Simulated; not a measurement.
# Th3N4: doping and the phonons, part 2 of 3

Wanted: phonon shifts of Th3N4 against carrier density.

DFT PBEsol, scalar-relativistic, plane waves, PAW.

So far: Set-up; Run at the given cell.

### 3. Self-consistent run, charge -0.28 e/cell

A single point: the atoms stay put, and the electrons are solved self-consistently.

Contents of input.yaml:

```yaml
crystal:
  lattice:
    - [1.9374998731, 1.1186160733, 9.13]
    - [-1.9374998731, 1.1186160733, 9.13]
    - [0.0, -2.2372321466, 9.13]
  atoms:
    - { symbol: Th, position: [1.0, 0.0, 0.0] }
    - { symbol: Th, position: [0.2217405447, 0.2217405447, 0.2217405447] }
    - { symbol: Th, position: [0.7782594553, 0.7782594553, 0.7782594553] }
    - { symbol: "N", position: [0.3768617915, 0.3768617915, 0.3768617915] }
    - { symbol: "N", position: [0.6231382085, 0.6231382085, 0.6231382085] }
    - { symbol: "N", position: [0.1327483166, 0.1327483166, 0.1327483166] }
    - { symbol: "N", position: [0.8672516834, 0.8672516834, 0.8672516834] }
total_charge: -0.28
kpoints:
  mp_grid: { grid: [9, 9, 9] }
hamiltonian:
  xc: pbesol
scf:
  occupations: { method: fermi_dirac, width: 0.026 }
  n_extra_bands: 13
output:
  forces: true
  stress: true
  eigenvalues: true
  populations: true
```

Command:

```sh
> dft run input.yaml --threads 4 --pin off --max-ram 9216MiB --backend cpu --events-out ev --progress --plain --runs-dir out
```

Numbers of over 12 decimals in the logs are rounded to 6 here.

Output:

```text
[...]
Crystal: 7 atoms, lattice volume = 118.726 Å³
Basis set: ecut = 420 eV, 2335 PW (Γ), FFT grids on a1−a3, a2−a3, a3, exchange–correlation on 54×54×128 points (8 copies of the dense FFT grid, shifted against one another)
Bands: 42, of which v1, the nominal top of the filled ones, is band 28 counted from 1 (27 counted from 0)
Symmetry: 12 space group operations
[...]
k-points: 85 of 729
[...]
SCF iter   1: F=—  HF=-40689.883511 eV  |F-HF|=—  |Δ(HF+E_count)|=         —  Δρ=1.93e-2  dr2=5.53e-1  ethr=1.77e-3  ⟨swp⟩=5.6  Hψ=15234  notcnv=0  defer=43
[...]
SCF iter   9: F=-40689.772550 eV  HF=-40689.772550 eV  |F-HF|=3.06e-10  |Δ(HF+E_count)|=   9.20e-8  Δρ=3.43e-6  dr2=1.98e-8  ethr=1.78e-10  ⟨swp⟩=14.1  Hψ=19741  notcnv=0
SCF 1 converged in 9 iterations: F = -40689.772550 eV  dr2 = 1.98e-8
[...]
SCF converged after 9 iterations
Free energy (F): -40689.772550 eV
[...]
Internal energy: -40689.767085 eV  (E = F + TS)
E sigma→0 (E₀):  -40689.769817 eV
Entropy (-TS):   -0.005464 eV (-0.781 meV/atom)
Fermi energy:    15.260067 eV
[...]
--- Forces (eV/Å), atoms counted from 1 ---
  atom   1  Th    -0.00000000     0.00000000     0.00000000
  atom   2  Th     0.00000000    -0.00000000     0.38757789
  atom   3  Th     0.00000000     0.00000000    -0.38757789
  atom   4  N      0.00000000     0.00000000     0.26566658
  atom   5  N      0.00000000    -0.00000000    -0.26566658
  atom   6  N      0.00000000     0.00000000     0.20646989
  atom   7  N      0.00000000    -0.00000000    -0.20646989
  max |Σ_I F_I| component: 5.55e-17 eV/Å
--- Stress (GPa, compression-positive) ---
       -6.541418       0.000000       0.000000
        0.000000      -6.541418       0.000000
        0.000000       0.000000      -6.034891
  P = ⅓ Tr σ = -6.3726 GPa (-63.726 kbar)
--- Band table (eV; the first three rows and the last of 85) ---
  k-point 0: bands = [... 24 lower, 11.2725, 12.5843, 12.5843, 13.0465, 15.3389, 15.7678, 16.0327, 16.0327, ... 10 higher]
  k-point 1: bands = [... 24 lower, 11.8673, 12.2792, 12.5884, 12.9408, 15.4619, 15.5775, 16.1698, 16.3628, ... 10 higher]
  k-point 2: bands = [... 24 lower, 12.0877, 12.2764, 12.6543, 12.8351, 15.2661, 15.7964, 16.4662, 16.4874, ... 10 higher]
  k-point 84: bands = [... 24 lower, 11.8343, 12.3436, 12.6149, 12.9334, 15.5910, 15.9489, 16.2470, 16.2688, ... 10 higher]
--- Löwdin populations: 7 sites ---
  site symbol       q [e]
     0     Th     11.3478
     1     Th     11.3259
     2     Th     11.3259
     3      N      5.6192
     4      N      5.6192
     5      N      5.4517
     6      N      5.4517
  spilling = 0.002460 (of n_electrons = 56.280000)
```

Elapsed: 7.3 s, on 4 threads of Arm Neoverse V2, shared host; peak memory 0.66 GiB; 28 s of CPU time.

Numbers from this step:

- free energy: -40689.7725 eV
- energy at zero smearing: -40689.7698 eV
- smearing term TS: 0.005464 eV
- energy per atom: -5812.8243 eV

Force by atom:

```
atom  x (eV/Å)  y (eV/Å)  z (eV/Å)   size
 Th1     0.000     0.000     0.000  0.000
 Th2     0.000     0.000     0.388  0.388
 Th3     0.000     0.000    -0.388  0.388
  N4     0.000     0.000     0.266  0.266
  N5     0.000     0.000    -0.266  0.266
  N6     0.000     0.000     0.206  0.206
  N7     0.000     0.000    -0.206  0.206
```

The largest force, 0.39 eV/Å, shows that the atoms would still move at this level, mesh and basis.

### 4. Phonons, charge -0.28 e/cell

The force constants come from the linear response of the density to a displacement.

Changes to input.yaml since step 3:

```diff
@@ -22,5 +22,4 @@
 output:
-  forces: true
-  stress: true
   eigenvalues: true
-  populations: true
+phonons:
+  method: dfpt
```

Output:

```text
[...]
Crystal: 7 atoms, lattice volume = 118.726 Å³
Basis set: ecut = 420 eV, 2335 PW (Γ), exchange–correlation on 128×128×128 points (8 copies of the dense FFT grid, shifted against one another)
Bands: 42, of which v1, the nominal top of the filled ones, is band 28 counted from 1 (27 counted from 0)
Symmetry: 12 space group operations
k-points: 205 of 729 (irreducible under 2 space group operations, time reversal used)
[...]
SCF iter   1: F=—  HF=-40689.883562 eV  |F-HF|=—  |Δ(HF+E_count)|=         —  Δρ=1.93e-2  dr2=5.53e-1  ethr=1.77e-3  ⟨swp⟩=5.4  Hψ=36429  notcnv=0  defer=118
[...]
SCF iter  13: F=-40689.772550 eV  HF=-40689.772550 eV  |F-HF|=0.00e0  |Δ(HF+E_count)|=    0.00e0  Δρ=4.75e-8  dr2=3.30e-12  ethr=1.00e-12  ⟨swp⟩=15.3  Hψ=49462  notcnv=0
SCF 1 converged in 13 iterations: F = -40689.772550 eV  dr2 = 3.30e-12
[...]
DFPT response loops at Γ: preconditioner auto → Kerker (q_TF=auto, 2.409 Å⁻¹) (partly filled bands, converged f_vac=0.000); β = 1.00, the filter's whole step (`scf.mixing.beta` (0.50) is not read by the response loops under this deck's `scf.mixing.preconditioner`; to damp them name `kerker` or `kerker_dos`, under which they read `scf.mixing.beta`, and type it under 1.00, their step now; both keys bind the ground state too); Broyden in place of MSR1
SCF converged after 13 iterations
Free energy (F): -40689.772550 eV
[...]
Internal energy: -40689.767085 eV  (E = F + TS)
E sigma→0 (E₀):  -40689.769817 eV
Entropy (-TS):   -0.005464 eV (-0.781 meV/atom)
Fermi energy:    15.260077 eV
[...]
--- Band table (eV; the first three rows and the last of 205) ---
  k-point 0: bands = [... 24 lower, 11.2725, 12.5843, 12.5843, 13.0465, 15.3389, 15.7678, 16.0327, 16.0327, ... 10 higher]
  k-point 1: bands = [... 24 lower, 11.8673, 12.2792, 12.5884, 12.9408, 15.4620, 15.5775, 16.1698, 16.3628, ... 10 higher]
  k-point 2: bands = [... 24 lower, 12.0877, 12.2764, 12.6543, 12.8351, 15.2661, 15.7964, 16.4662, 16.4874, ... 10 higher]
  k-point 204: bands = [... 24 lower, 11.8343, 12.3436, 12.6149, 12.9334, 15.5910, 15.9489, 16.2470, 16.2688, ... 10 higher]
--- Phonons (Γ-DFPT): 8 representative perturbations + reference, on 205 of 729 k-points (Σ response iterations 27) ---
  k mesh reduced under 2 symmetry operations, with k and −k counted as one. Each operation leaves every solved perturbation unchanged. A smaller set is not used because it would not reduce the number of displacements times k-points to solve
  ASR residual: 9.368e-5 → 0.000e0 eV/Å²; symmetrization residual: 4.668e-5 eV/Å²
  ASR residual per site (eV/Å²): 1.61e-5 8.20e-6 8.20e-6 8.42e-5 8.42e-5 9.37e-5 9.37e-5
  Γ frequencies (cm⁻¹): 0.00 0.00 0.00 59.33 59.33 89.87 89.87 109.32 147.95 199.20 204.40 204.40 258.50 258.50 422.88 432.67 432.67 464.92 479.86 479.86 483.99
  non-analytic LO–TO correction: not included (Born effective charges unavailable; polar crystals: no LO–TO splitting at Γ)
```

The job ended after 8.2 min (4 threads; peak memory 4.1 GiB; 32 min of CPU time).

This step gave:

| Quantity | Value |
| --- | --- |
| point group | -3m |

### 5. Ground state, charge -0.07 e/cell

Changes to input.yaml since step 4:

```diff
@@ -13,3 +13,3 @@
     - { symbol: "N", position: [0.8672516834, 0.8672516834, 0.8672516834] }
-total_charge: -0.28
+total_charge: -0.07
 kpoints:
@@ -22,4 +22,5 @@
 output:
+  forces: true
+  stress: true
   eigenvalues: true
-phonons:
-  method: dfpt
+  populations: true
```

Output:

```text
[...]
Crystal: 7 atoms, lattice volume = 118.726 Å³
Basis set: ecut = 420 eV, 2335 PW (Γ), FFT grids on a1−a3, a2−a3, a3, exchange–correlation on 54×54×128 points (8 copies of the dense FFT grid, shifted against one another)
Bands: 42, of which v1, the nominal top of the filled ones, is band 28 counted from 1 (27 counted from 0)
Symmetry: 12 space group operations
[...]
k-point 84: bands = [... 24 lower, 11.8482, 12.3540, 12.6153, 12.9466, 15.6190, 15.9593, 16.2462, 16.2784, ... 10 higher]
--- Löwdin populations: 7 sites ---
  site symbol       q [e]
     0     Th     11.2826
     1     Th     11.2736
     2     Th     11.2736
     3      N      5.6119
     4      N      5.6119
     5      N      5.4412
     6      N      5.4412
  spilling = 0.002389 (of n_electrons = 56.070000)
[key lines of the parts left out:]
SCF converged after 8 iterations
Free energy (F): -40692.966637 eV
Fermi energy:    15.136021 eV
P = ⅓ Tr σ = -4.5966 GPa (-45.966 kbar)
```

Elapsed: 7.3 s, on 4 threads; peak memory 0.66 GiB.

### 6. Phonons, charge -0.07 e/cell

Changes to input.yaml since step 5:

```diff
@@ -22,5 +22,4 @@
 output:
-  forces: true
-  stress: true
   eigenvalues: true
-  populations: true
+phonons:
+  method: dfpt
```

Output:

```text
[...]
Crystal: 7 atoms, lattice volume = 118.726 Å³
Basis set: ecut = 420 eV, 2335 PW (Γ), exchange–correlation on 128×128×128 points (8 copies of the dense FFT grid, shifted against one another)
Bands: 42, of which v1, the nominal top of the filled ones, is band 28 counted from 1 (27 counted from 0)
Symmetry: 12 space group operations
k-points: 205 of 729 (irreducible under 2 space group operations, time reversal used)
[...]
k-point 2: bands = [... 24 lower, 12.0938, 12.3002, 12.6576, 12.8432, 15.2710, 15.8140, 16.4727, 16.4870, ... 10 higher]
  k-point 204: bands = [... 24 lower, 11.8483, 12.3541, 12.6154, 12.9466, 15.6191, 15.9593, 16.2462, 16.2784, ... 10 higher]
[...]
ASR residual: 6.152e-5 → 0.000e0 eV/Å²; symmetrization residual: 6.171e-5 eV/Å²
  ASR residual per site (eV/Å²): 2.00e-5 1.01e-5 1.01e-5 6.15e-5 6.15e-5 6.12e-5 6.12e-5
[...]
[key lines of the parts left out:]
SCF converged after 13 iterations
Free energy (F): -40692.966637 eV
Fermi energy:    15.136065 eV
```

It took 8.1 min on 4 threads; peak memory 4.1 GiB.

### 7. Self-consistent run, charge 0 e/cell

Changes to input.yaml since step 6:

```diff
@@ -13,3 +13,2 @@
     - { symbol: "N", position: [0.8672516834, 0.8672516834, 0.8672516834] }
-total_charge: -0.07
 kpoints:
@@ -22,4 +21,5 @@
 output:
+  forces: true
+  stress: true
   eigenvalues: true
-phonons:
-  method: dfpt
+  populations: true
```

Output:

```text
[...]
Crystal: 7 atoms, lattice volume = 118.726 Å³
Basis set: ecut = 420 eV, 2335 PW (Γ), FFT grids on a1−a3, a2−a3, a3, exchange–correlation on 54×54×128 points (8 copies of the dense FFT grid, shifted against one another)
Bands: 41, of which v1, the nominal top of the filled ones, is band 28 counted from 1 (27 counted from 0)
Symmetry: 12 space group operations
[...]
k-point 84: bands = [... 24 lower, 11.8530, 12.3579, 12.6157, 12.9512, 15.6285, 15.9633, 16.2460, 16.2818, ... 9 higher]
--- Löwdin populations: 7 sites ---
  site symbol       q [e]
     0     Th     11.2606
     1     Th     11.2563
     2     Th     11.2563
     3      N      5.6096
     4      N      5.6096
     5      N      5.4376
     6      N      5.4376
  spilling = 0.002366 (of n_electrons = 56.000000)
[key lines of the parts left out:]
SCF converged after 7 iterations
Free energy (F): -40694.022833 eV
Fermi energy:    14.378041 eV
P = ⅓ Tr σ = -3.9986 GPa (-39.986 kbar)
```

Wall time 6.8 s (4 threads); peak memory 0.65 GiB; 26 s of CPU time.

At this level the gap is 1.41 eV on the k-mesh of the self-consistent run, which can miss the band edges.

### 8. Phonons, charge 0 e/cell

Changes to input.yaml since step 7:

```diff
@@ -21,5 +21,4 @@
 output:
-  forces: true
-  stress: true
   eigenvalues: true
-  populations: true
+phonons:
+  method: dfpt
```

Output:

```text
[...]
Crystal: 7 atoms, lattice volume = 118.726 Å³
Basis set: ecut = 420 eV, 2335 PW (Γ), exchange–correlation on 128×128×128 points (8 copies of the dense FFT grid, shifted against one another)
Bands: 41, of which v1, the nominal top of the filled ones, is band 28 counted from 1 (27 counted from 0)
Symmetry: 12 space group operations
k-points: 205 of 729 (irreducible under 2 space group operations, time reversal used)
[...]
k-point 2: bands = [... 24 lower, 12.0960, 12.3084, 12.6590, 12.8461, 15.2726, 15.8201, 16.4754, 16.4871, ... 9 higher]
  k-point 204: bands = [... 24 lower, 11.8530, 12.3579, 12.6157, 12.9512, 15.6285, 15.9633, 16.2460, 16.2818, ... 9 higher]
[...]
ASR residual: 6.228e-5 → 0.000e0 eV/Å²; symmetrization residual: 2.139e-5 eV/Å²
  ASR residual per site (eV/Å²): 1.38e-5 1.15e-5 1.15e-5 2.27e-5 2.27e-5 6.23e-5 6.23e-5
[...]
[key lines of the parts left out:]
SCF converged after 10 iterations
Free energy (F): -40694.022833 eV
Fermi energy:    14.378068 eV
```

Elapsed: 8.2 min, on 4 threads; peak memory 4.1 GiB.

### 9. Ground state, charge 0.07 e/cell

Changes to input.yaml since step 8:

```diff
@@ -13,2 +13,3 @@
     - { symbol: "N", position: [0.8672516834, 0.8672516834, 0.8672516834] }
+total_charge: 0.07
 kpoints:
@@ -21,4 +22,5 @@
 output:
+  forces: true
+  stress: true
   eigenvalues: true
-phonons:
-  method: dfpt
+  populations: true
```

Output:

```text
[...]
Crystal: 7 atoms, lattice volume = 118.726 Å³
Basis set: ecut = 420 eV, 2335 PW (Γ), FFT grids on a1−a3, a2−a3, a3, exchange–correlation on 54×54×128 points (8 copies of the dense FFT grid, shifted against one another)
Bands: 41, of which v1, the nominal top of the filled ones, is band 28 counted from 1 (27 counted from 0)
Symmetry: 12 space group operations
[...]
k-point 84: bands = [... 24 lower, 11.8575, 12.3740, 12.6388, 12.9521, 15.6329, 15.9684, 16.2614, 16.2869, ... 9 higher]
--- Löwdin populations: 7 sites ---
  site symbol       q [e]
     0     Th     11.2475
     1     Th     11.2420
     2     Th     11.2420
     3      N      5.6054
     4      N      5.6054
     5      N      5.4282
     6      N      5.4282
  spilling = 0.002345 (of n_electrons = 55.930000)
[key lines of the parts left out:]
SCF converged after 8 iterations
Free energy (F): -40694.976056 eV
Fermi energy:    13.498164 eV
P = ⅓ Tr σ = -3.5111 GPa (-35.111 kbar)
```

Wall time 7.4 s (4 threads); peak memory 0.66 GiB; 28 s of CPU time.

### 10. Phonons, charge 0.07 e/cell

Changes to input.yaml since step 9:

```diff
@@ -22,5 +22,4 @@
 output:
-  forces: true
-  stress: true
   eigenvalues: true
-  populations: true
+phonons:
+  method: dfpt
```

Output:

```text
[...]
Crystal: 7 atoms, lattice volume = 118.726 Å³
Basis set: ecut = 420 eV, 2335 PW (Γ), exchange–correlation on 128×128×128 points (8 copies of the dense FFT grid, shifted against one another)
Bands: 41, of which v1, the nominal top of the filled ones, is band 28 counted from 1 (27 counted from 0)
Symmetry: 12 space group operations
k-points: 205 of 729 (irreducible under 2 space group operations, time reversal used)
[...]
k-point 2: bands = [... 24 lower, 12.1164, 12.2931, 12.6780, 12.8592, 15.2897, 15.8237, 16.4816, 16.5033, ... 9 higher]
  k-point 204: bands = [... 24 lower, 11.8575, 12.3740, 12.6388, 12.9521, 15.6329, 15.9684, 16.2614, 16.2869, ... 9 higher]
[...]
ASR residual: 4.044e-5 → 0.000e0 eV/Å²; symmetrization residual: 2.092e-5 eV/Å²
  ASR residual per site (eV/Å²): 4.04e-5 1.09e-5 1.09e-5 8.26e-6 8.26e-6 3.64e-5 3.64e-5
[...]
[key lines of the parts left out:]
SCF converged after 10 iterations
Free energy (F): -40694.976056 eV
Fermi energy:    13.498158 eV
```

Elapsed: 8.7 min, on 4 threads; peak memory 4.1 GiB.

(Continued in part 3 of 3.)

[Launcher and loader lines and one remark on files are left out of these logs.]

[Logs are printed without paths, hosts, clocks, repeated set-up lines and the standing remarks that a program may print on its own settings, such as how far it seeks lower states.]

[Hosts, paths, dates, database ids (printed as entryN), source tags and the programs' standing remarks are cut or masked in the printed files.]
